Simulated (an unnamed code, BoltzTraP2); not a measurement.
**NaN3: deformation potentials from strained cells**

Wanted: volume and shear deformation potentials of NaN3, with elastic constants from the same runs. The cell was relaxed beforehand at this level; its volume lies 7.3 % under that of the starting entry.

Method: DFT PBEsol, scalar-relativistic, plane waves, PAW, in the unnamed code.

**1. Starting point**

It takes space group C2/m (No. 12, monoclinic). The conventional cell has a = 6.169 Å, b = 5.963 Å, c = 4.721 Å, α = 90.00°, β = 111.18°, γ = 90.00°. Nearest to Na lie 4 N at 2.36 to 2.66 Å. Nearest to N lie 2 Na at 2.36 Å. Nearest to N lie 1 N at 1.11 Å and 1 Na at 2.66 Å. Farther neighbours and most contacts between anions are not listed.

**2. Tight relaxation**

The runs that follow take small differences, which need a base closer to rest than an ordinary relaxation gives.

input.yaml

```yaml
crystal:
  lattice:
    - [3.0840049072, -2.9814651931, 0.0515619174]
    - [3.0840049072, 2.9814651931, 0.0515619174]
    - [-1.7792868878, 0.0, 4.3730193178]
  atoms:
    - { symbol: Na, position: [0.0, 0.0, 0.0] }
    - { symbol: "N", position: [0.0, 0.0, 0.5], spin: 1.77 }
    - { symbol: "N", position: [0.4394560734, 0.4394560734, 0.3805557649] }
    - { symbol: "N", position: [0.5605439266, 0.5605439266, 0.6194442351] }
kpoints:
  mp_grid: { grid: [8, 8, 8] }
hamiltonian:
  xc: pbesol
scf:
  occupations: { method: gaussian, width: 0.02 }
output:
  forces: true
  stress: true
  eigenvalues: true
  populations: true
magnetization:
  spin_polarized: true
relax:
  adjacent_minimum: "off"
  f_tol: 0.001
  max_steps: 60
  cell: { stress_tol: 0.01 }
```

Started as:

```
$ dft run input.yaml --threads 2 --pin off --max-ram 5120MiB --backend cpu --events-out ev --progress --plain --runs-dir out
```

Numbers of over 12 decimals in the logs are rounded to 6 here.

Log:

```text
Engine: dft, x86_64-unknown-linux-gnu
Pseudopotentials: kind: paw
Pseudopotential: Na, paw, valence charge 9, recommended cutoff 420 eV (normal), Na.paw
Pseudopotential: N, paw, valence charge 5, recommended cutoff 420 eV (normal), N.paw
Functional definition: PBEsol
  exchange = pbesol_x
  correlation = pbesol_c
Crystal: 4 atoms, lattice volume = 80.966 Å³
[...]
- { symbol: N, position: [0.439505, 0.439505, 0.380604] }
    - { symbol: N, position: [0.560495, 0.560495, 0.619396] }
--- Löwdin populations: 4 sites ---
  site symbol       q [e]    m [muB]
     0     Na      8.3227    -0.0334
     1      N      5.6383     2.0557
     2      N      4.9227    -0.0092
     3      N      4.9227    -0.0092
  spilling = 0.008064 (of n_electrons = 24.000000)
[key lines of the parts left out:]
SCF converged after 8 iterations
Magnetization: 2.0000 μB (13.0000 up, 11.0000 down)
Free energy (F): -2607.700923 eV
Fermi energy:    1.801318 eV
P = ⅓ Tr σ = 0.0003 GPa (0.003 kbar)
```

It took 23 s on 2 threads of Intel Xeon 6975P-C (Granite Rapids), shared host; peak memory 0.65 GiB; 45 s of CPU time.

The steps of the relaxation:

```csv
step,energy less that of the first step (eV),largest force component (eV/Å),pressure (GPa),volume (Å³)
1,0.0000,0.0003,0.00,80.97
2,0.0000,0.0004,0.00,80.97
3,0.0000,0.0006,0.00,80.97
4*,0.0000,0.0008,0.00,80.97
```

Relaxation steps marked * repeat the geometry before them on a plane-wave basis chosen anew for their cell, so energy and pressure can jump there.

Forces are held to the 4 operations that the run works with; a distortion that breaks them can't arise in this run.

```csv
cell as run,before,after,change
a (Å),4.290,4.289,-0.0 %
b (Å),4.290,4.289,-0.0 %
c (Å),4.721,4.721,+0.0 %
α (°),105.06,104.99,-0.1 %
β (°),105.06,104.99,-0.1 %
γ (°),88.05,88.22,+0.2 %
volume (Å³/atom),20.24,20.24,+0.0 %
```

The relaxed structure:

```cif
data_structure
_symmetry_space_group_name_H-M 'P 1'
_symmetry_Int_Tables_number 1
_cell_length_a 4.2887
_cell_length_b 4.2887
_cell_length_c 4.7214
_cell_angle_alpha 104.987
_cell_angle_beta 104.987
_cell_angle_gamma 88.224
_cell_volume 80.97
loop_
_atom_site_label
_atom_site_type_symbol
_atom_site_fract_x
_atom_site_fract_y
_atom_site_fract_z
_atom_site_occupancy
Na1 Na 0.00000 0.00000 0.00000 1
N2 N 0.00000 0.00000 0.50000 1
N3 N 0.43950 0.43950 0.38060 1
N4 N 0.56050 0.56050 0.61940 1
```

This step gave:

```
free energy                         : -2607.7009 eV
magnetization                       : 2 μB
absolute magnetization              : 2.059 μB
site moments                        : -0.004940, 1.607, 0.003876, 0.003876 μB
pressure                            : 2.50e-4 GPa
energy per atom                     : -651.9252 eV
volume per atom                     : 20.24 Å³
gap by spin                         : 2.393, 0.5371 eV
VBM k                               : -0.5, -0.5, 0
CBM k                               : 0, -0.5, 0
gap on the ground-state mesh        : 0.5371 eV
direct gap on the ground-state mesh : 0.8727 eV
```

**3. Effective masses**

The curvature is taken from levels at small steps around each extremum, in 13 directions and at two step lengths.

input.yaml

```yaml
crystal:
  lattice:
    - [3.0787895706, -2.9852190049, 0.0523689963]
    - [3.0787895706, 2.9852190049, 0.0523689963]
    - [-1.7751655696, 0.0, 4.3749351908]
  atoms:
    - { symbol: Na, position: [0.0, 0.0, 0.0] }
    - { symbol: "N", position: [0.0, 0.0, 0.5], spin: 1.77 }
    - { symbol: "N", position: [0.4395046129, 0.4395046129, 0.3806042441] }
    - { symbol: "N", position: [0.5604953871, 0.5604953871, 0.6193957559] }
kpoints:
  mp_grid: { grid: [8, 8, 8] }
hamiltonian:
  xc: pbesol
scf:
  occupations: { method: gaussian, width: 0.01 }
  n_extra_bands: 10
output:
  eigenvalues: true
  populations: true
  eigenstates:
    kpoints:
      - [0.0, -0.5, 0.0]
      - [0.003920037, -0.496079963, -0.002260211]
      - [-0.003800899, -0.496199101, 0.0]
      - [6.6678e-05, -0.499933322, 0.00557034]
      - [8.4243e-05, -0.494540474, -0.001598211]
      - [0.005459526, -0.499915757, -0.001598211]
      - [0.002819033, -0.497180967, 0.002340615]
      - [0.002724736, -0.497275264, -0.005537036]
      [... 151 more points cut here ...]
magnetization:
  spin_polarized: true
checkpoint:
  read: start.run
  write: ck
  compress: false
  write_wavefunctions: false
  write_every: 100000
```

Log:

```text
[...]
k-point 2 ↑: bands = [... 8 lower, -6.1226, -5.1058, -0.3922, -0.3351, 0.0524, 3.2978, 3.3181, 5.2985, ... 6 higher]
  k-point 149 ↓: bands = [... 8 lower, -6.2352, -4.9868, 1.1493, 2.5835, 2.6845, 2.6871, 3.3816, 8.0423, ... 6 higher]
--- Löwdin populations: 4 sites ---
  site symbol       q [e]    m [muB]
     0     Na      8.3227    -0.0334
     1      N      5.6383     2.0557
     2      N      4.9227    -0.0092
     3      N      4.9227    -0.0092
  spilling = 0.008064 (of n_electrons = 24.000000)
[key lines of the parts left out:]
SCF converged after 2 iterations
Magnetization: 2.0000 μB (13.0000 up, 11.0000 down)
Free energy (F): -2607.700961 eV
Fermi energy:    1.801573 eV
```

Run time: 7.7 s. Hardware: 2 threads; peak memory 0.65 GiB.

This step gave:

```
free energy                     : -2607.7010 eV
gap                             : 0.5371 eV
least direct gap at the extrema : 0.8727 eV
```

Principal masses from central differences at 0.008 and 0.03 1/Å; none where several bands meet, where no mass tensor could be fitted or where the gap at the point is too small for a parabola. Band extrema:

```csv
band,point,k1,k2,k3,valleys in the zone,degeneracy,E - E_VBM (eV),direct gap there (eV),m1 (m_e),m2 (m_e),m3 (m_e),DOS mass of one valley (m_e),conductivity mass (m_e),non-parabolicity (1/eV)
conduction,V,0,-0.5,0,2,1,0.5371,0.8727,1.26,2.21,64.3,5.64,2.38,-
valence,Y,-0.5,-0.5,0,1,1,0,0.9862,0.791,2.75,5.12,2.23,1.65,-
valence,Γ,0,0,0,1,1,-0.0068,1.449,1.07,2.35,2.76,1.91,1.75,-
```

The refined gap is 0.537 eV, within a few meV of the value on the ground-state mesh.

**4. Strained cell: uniform, +0.5 %**

Uniform scaling of the cell gives the volume potentials and the stiffness against it.

The cell differs from the one that the last finished run ended in (a 4.289 → 4.310 Å, b 4.289 → 4.310 Å, c 4.721 → 4.745 Å).

input.yaml

```yaml
crystal:
  lattice:
    - [3.0941835185, -3.0001450999, 0.0526308413]
    - [3.0941835185, 3.0001450999, 0.0526308413]
    - [-1.7840413974, 0.0, 4.3968098668]
  atoms:
    - { symbol: Na, position: [0.0, 0.0, 0.0] }
    - { symbol: "N", position: [0.0, 0.0, 0.5], spin: 1.77 }
    - { symbol: "N", position: [0.4395046129, 0.4395046129, 0.3806042441] }
    - { symbol: "N", position: [0.5604953871, 0.5604953871, 0.6193957559] }
kpoints:
  mp_grid: { grid: [8, 8, 6] }
hamiltonian:
  xc: pbesol
scf:
  occupations: { method: gaussian, width: 0.01 }
  n_extra_bands: 7
output:
  forces: true
  stress: true
  eigenvalues: true
  populations: true
  eigenstates: { kpoints: [[0.0, 0.5, 0.0], [0.5, 0.0, 0.0], [0.5, 0.5, 0.0]] }
  write_potential: true
  volumetric_format: npy
magnetization:
  spin_polarized: true
relax:
  adjacent_minimum: "off"
  f_tol: 0.002
  max_steps: 30
```

Log:

```text
[...]
- { symbol: N, position: [0.0, 0.0, 0.5] }
    - { symbol: N, position: [0.439506, 0.439506, 0.381371] }
    - { symbol: N, position: [0.560494, 0.560494, 0.618629] }
--- Löwdin populations: 4 sites ---
  site symbol       q [e]    m [muB]
     0     Na      8.3220    -0.0340
     1      N      5.6391     2.0564
     2      N      4.9221    -0.0092
     3      N      4.9221    -0.0092
  spilling = 0.008118 (of n_electrons = 24.000000)
[key lines of the parts left out:]
SCF converged after 5 iterations
Magnetization: 2.0000 μB (13.0000 up, 11.0000 down)
Free energy (F): -2607.700232 eV
Fermi energy:    1.735468 eV
P = ⅓ Tr σ = -0.1798 GPa (-1.798 kbar)
```

Wall time 19 s (2 threads); peak memory 0.59 GiB; 37 s of CPU time.

Step by step:

```csv
step,energy less that of the first step (eV),largest force component (eV/Å)
1,0.0000,0.7026
2,-0.0021,0.0087
3,-0.0021,0.0069
4,-0.0021,0.0001
```

Forces are held to the 4 operations that the run works with; a distortion that breaks them can't arise in this run.

From the run's Fermi level; bands 1 to 24 are filled; both spin channels merged, filled and empty levels each in order. Levels at the listed points:

```csv
k1,k2,k3,band 22 (eV),band 23 (eV),band 24 (eV),band 25 (eV),band 26 (eV),band 27 (eV)
0,0.5,0,-2.348,-1.682,-0.5987,0.2727,0.8389,1.41
0.5,0,0,-2.348,-1.682,-0.5987,0.2727,0.8389,1.41
0.5,0.5,0,-2.287,-1.511,-0.2725,0.7103,0.7612,0.9657
```

The pressure is -0.18 GPa.

**5. Strained cell: uniform, -0.5 %**

The same strain reversed: the difference of the two runs gives the linear term.

The cell differs from the one that the last finished run ended in (a 4.310 → 4.267 Å, b 4.310 → 4.267 Å, c 4.745 → 4.698 Å).

Edit input.yaml of step 4 so:

```diff
@@ -2,5 +2,5 @@
   lattice:
-    - [3.0941835185, -3.0001450999, 0.0526308413]
-    - [3.0941835185, 3.0001450999, 0.0526308413]
-    - [-1.7840413974, 0.0, 4.3968098668]
+    - [3.0633956228, -2.9702929099, 0.0521071513]
+    - [3.0633956228, 2.9702929099, 0.0521071513]
+    - [-1.7662897417, 0.0, 4.3530605149]
   atoms:
```

Log:

```text
[...]
Crystal: 4 atoms, lattice volume = 79.765 Å³
Basis set: ecut = 420 eV, 1545 PW (Γ), exchange–correlation on 60×60×64 points (8 copies of the dense FFT grid, shifted against one another)
Bands: 19, of which v1, the nominal top of the filled ones, is band 12 counted from 1 (11 counted from 0)
Symmetry: 4 space group operations
[...]
- { symbol: N, position: [0.0, 0.0, 0.500000] }
    - { symbol: N, position: [0.439517, 0.439517, 0.379822] }
    - { symbol: N, position: [0.560483, 0.560483, 0.620178] }
--- Löwdin populations: 4 sites ---
  site symbol       q [e]    m [muB]
     0     Na      8.3234    -0.0329
     1      N      5.6375     2.0551
     2      N      4.9234    -0.0092
     3      N      4.9234    -0.0092
  spilling = 0.008009 (of n_electrons = 24.000000)
[key lines of the parts left out:]
SCF converged after 2 iterations
Magnetization: 2.0000 μB (13.0000 up, 11.0000 down)
Free energy (F): -2607.700158 eV
Fermi energy:    1.869406 eV
P = ⅓ Tr σ = 0.1930 GPa (1.930 kbar)
```

Wall time 20 s (2 threads); peak memory 0.6 GiB; 39 s of CPU time.

Relaxation path:

```csv
step,energy less that of the first step (eV),largest force component (eV/Å)
1,0.0000,0.7332
2,-0.0022,0.0230
3,-0.0022,0.0208
4,-0.0022,0.0001
5,-0.0022,0.0002
```

Forces are held to the 4 operations that the run works with; a distortion that breaks them can't arise in this run.

From the run's Fermi level; bands 1 to 24 are filled; both spin channels merged, filled and empty levels each in order. Levels at the listed points:

```csv
k1,k2,k3,band 22 (eV),band 23 (eV),band 24 (eV),band 25 (eV),band 26 (eV),band 27 (eV)
0,0.5,0,-2.353,-1.692,-0.61,0.2644,0.8389,1.427
0.5,0,0,-2.353,-1.692,-0.61,0.2644,0.8389,1.427
0.5,0.5,0,-2.271,-1.508,-0.2642,0.7254,0.7721,0.9557
```

The pressure is 0.19 GPa.

**6. Strained cell: along x, +0.5 %**

A stretch along x gives the potentials and stresses for that axis.

The cell differs from the one that the last finished run ended in (a 4.267 → 4.300 Å, b 4.267 → 4.300 Å, c 4.698 → 4.725 Å, γ 88.2 → 87.9°).

Edit input.yaml of step 5 so:

```diff
@@ -2,5 +2,5 @@
   lattice:
-    - [3.0633956228, -2.9702929099, 0.0521071513]
-    - [3.0633956228, 2.9702929099, 0.0521071513]
-    - [-1.7662897417, 0.0, 4.3530605149]
+    - [3.0941835185, -2.9852190049, 0.0523689963]
+    - [3.0941835185, 2.9852190049, 0.0523689963]
+    - [-1.7840413974, 0.0, 4.3749351908]
   atoms:
```

Log:

```text
[...]
Crystal: 4 atoms, lattice volume = 81.379 Å³
Basis set: ecut = 420 eV, 1595 PW (Γ), exchange–correlation on 60×60×64 points (8 copies of the dense FFT grid, shifted against one another)
Bands: 19, of which v1, the nominal top of the filled ones, is band 12 counted from 1 (11 counted from 0)
Symmetry: 4 space group operations
[...]
- { symbol: N, position: [0.0, 0.0, 0.5] }
    - { symbol: N, position: [0.439396, 0.439396, 0.380736] }
    - { symbol: N, position: [0.560604, 0.560604, 0.619264] }
--- Löwdin populations: 4 sites ---
  site symbol       q [e]    m [muB]
     0     Na      8.3225    -0.0335
     1      N      5.6391     2.0557
     2      N      4.9222    -0.0091
     3      N      4.9222    -0.0091
  spilling = 0.008081 (of n_electrons = 24.000000)
[key lines of the parts left out:]
SCF converged after 4 iterations
Magnetization: 2.0000 μB (13.0000 up, 11.0000 down)
Free energy (F): -2607.700838 eV
Fermi energy:    1.778326 eV
P = ⅓ Tr σ = -0.0409 GPa (-0.409 kbar)
```

It took 13 s on 2 threads; peak memory 0.6 GiB.

Hardly anything moved in the relaxation; the energy changed by under 0.2 meV an atom.

From the run's Fermi level; bands 1 to 24 are filled; both spin channels merged, filled and empty levels each in order. Levels at the listed points:

```csv
k1,k2,k3,band 22 (eV),band 23 (eV),band 24 (eV),band 25 (eV),band 26 (eV),band 27 (eV)
0,0.5,0,-2.35,-1.681,-0.5974,0.2689,0.837,1.409
0.5,0,0,-2.35,-1.681,-0.5974,0.2689,0.837,1.409
0.5,0.5,0,-2.278,-1.508,-0.2687,0.7206,0.7554,0.9586
```

**7. Strained cell: along x, -0.5 %**

The opposite sign, so that central differences cancel the even orders.

The cell differs from the one that the last finished run ended in (a 4.300 → 4.278 Å, b 4.300 → 4.278 Å, α 105.1 → 104.9°, β 105.1 → 104.9°, γ 87.9 → 88.5°; other edges change by under 0.2 %).

Edit input.yaml of step 6 so:

```diff
@@ -2,5 +2,5 @@
   lattice:
-    - [3.0941835185, -2.9852190049, 0.0523689963]
-    - [3.0941835185, 2.9852190049, 0.0523689963]
-    - [-1.7840413974, 0.0, 4.3749351908]
+    - [3.0633956228, -2.9852190049, 0.0523689963]
+    - [3.0633956228, 2.9852190049, 0.0523689963]
+    - [-1.7662897417, 0.0, 4.3749351908]
   atoms:
```

Log:

```text
[...]
Crystal: 4 atoms, lattice volume = 80.569 Å³
Basis set: ecut = 420 eV, 1569 PW (Γ), exchange–correlation on 60×60×64 points (8 copies of the dense FFT grid, shifted against one another)
Bands: 19, of which v1, the nominal top of the filled ones, is band 12 counted from 1 (11 counted from 0)
Symmetry: 4 space group operations
[...]
- { symbol: N, position: [0.0, 0.0, 0.500000] }
    - { symbol: N, position: [0.439624, 0.439624, 0.380467] }
    - { symbol: N, position: [0.560376, 0.560376, 0.619533] }
--- Löwdin populations: 4 sites ---
  site symbol       q [e]    m [muB]
     0     Na      8.3228    -0.0333
     1      N      5.6375     2.0558
     2      N      4.9233    -0.0093
     3      N      4.9233    -0.0093
  spilling = 0.008046 (of n_electrons = 24.000000)
[key lines of the parts left out:]
SCF converged after 4 iterations
Magnetization: 2.0000 μB (13.0000 up, 11.0000 down)
Free energy (F): -2607.700839 eV
Fermi energy:    1.825066 eV
P = ⅓ Tr σ = 0.0416 GPa (0.416 kbar)
```

Wall time 13 s (2 threads); peak memory 0.59 GiB; 25 s of CPU time.

No atom moved by 0.005 Å in the relaxation.

From the run's Fermi level; bands 1 to 24 are filled; both spin channels merged, filled and empty levels each in order. Levels at the listed points:

```csv
k1,k2,k3,band 22 (eV),band 23 (eV),band 24 (eV),band 25 (eV),band 26 (eV),band 27 (eV)
0,0.5,0,-2.351,-1.693,-0.6111,0.2683,0.8411,1.428
0.5,0,0,-2.351,-1.693,-0.6111,0.2683,0.8411,1.428
0.5,0.5,0,-2.281,-1.511,-0.2682,0.7149,0.7781,0.9633
```

**8. Strained cell: along y, +0.5 %**

A stretch along y gives the potentials and stresses for that axis.

The cell differs from the one that the last finished run ended in (a 4.278 → 4.299 Å, b 4.278 → 4.299 Å; other edges change by under 0.2 %).

Edit input.yaml of step 7 so:

```diff
@@ -2,5 +2,5 @@
   lattice:
-    - [3.0633956228, -2.9852190049, 0.0523689963]
-    - [3.0633956228, 2.9852190049, 0.0523689963]
-    - [-1.7662897417, 0.0, 4.3749351908]
+    - [3.0787895706, -3.0001450999, 0.0523689963]
+    - [3.0787895706, 3.0001450999, 0.0523689963]
+    - [-1.7751655696, 0.0, 4.3749351908]
   atoms:
```

Log:

```text
[...]
Crystal: 4 atoms, lattice volume = 81.379 Å³
Basis set: ecut = 420 eV, 1587 PW (Γ), exchange–correlation on 60×60×64 points (8 copies of the dense FFT grid, shifted against one another)
Bands: 19, of which v1, the nominal top of the filled ones, is band 12 counted from 1 (11 counted from 0)
Symmetry: 4 space group operations
[...]
- { symbol: N, position: [0.439304, 0.439304, 0.380719] }
    - { symbol: N, position: [0.560696, 0.560696, 0.619281] }
--- Löwdin populations: 4 sites ---
  site symbol       q [e]    m [muB]
     0     Na      8.3224    -0.0334
     1      N      5.6389     2.0557
     2      N      4.9224    -0.0092
     3      N      4.9224    -0.0092
  spilling = 0.008081 (of n_electrons = 24.000000)
[key lines of the parts left out:]
SCF converged after 5 iterations
Magnetization: 2.0000 μB (13.0000 up, 11.0000 down)
Free energy (F): -2607.700888 eV
Fermi energy:    1.777551 eV
P = ⅓ Tr σ = -0.0132 GPa (-0.132 kbar)
```

Run time: 10 s. Hardware: 2 threads; peak memory 0.6 GiB.

From the run's Fermi level; bands 1 to 24 are filled; both spin channels merged, filled and empty levels each in order. Levels at the listed points:

```csv
k1,k2,k3,band 22 (eV),band 23 (eV),band 24 (eV),band 25 (eV),band 26 (eV),band 27 (eV)
0,0.5,0,-2.35,-1.682,-0.599,0.2674,0.836,1.416
0.5,0,0,-2.35,-1.682,-0.599,0.2674,0.836,1.416
0.5,0.5,0,-2.292,-1.507,-0.2673,0.7024,0.7694,0.9643
```

[end of part 1 of 2]

[Launcher and loader lines and one remark on files are left out of these logs.]

[Logs are printed without paths, hosts, clocks, repeated set-up lines and the standing remarks that a program may print on its own settings, such as how far it seeks lower states.]

[Hosts, paths, dates, database ids (printed as entryN), source tags and the programs' standing remarks are cut or masked in the printed files.]
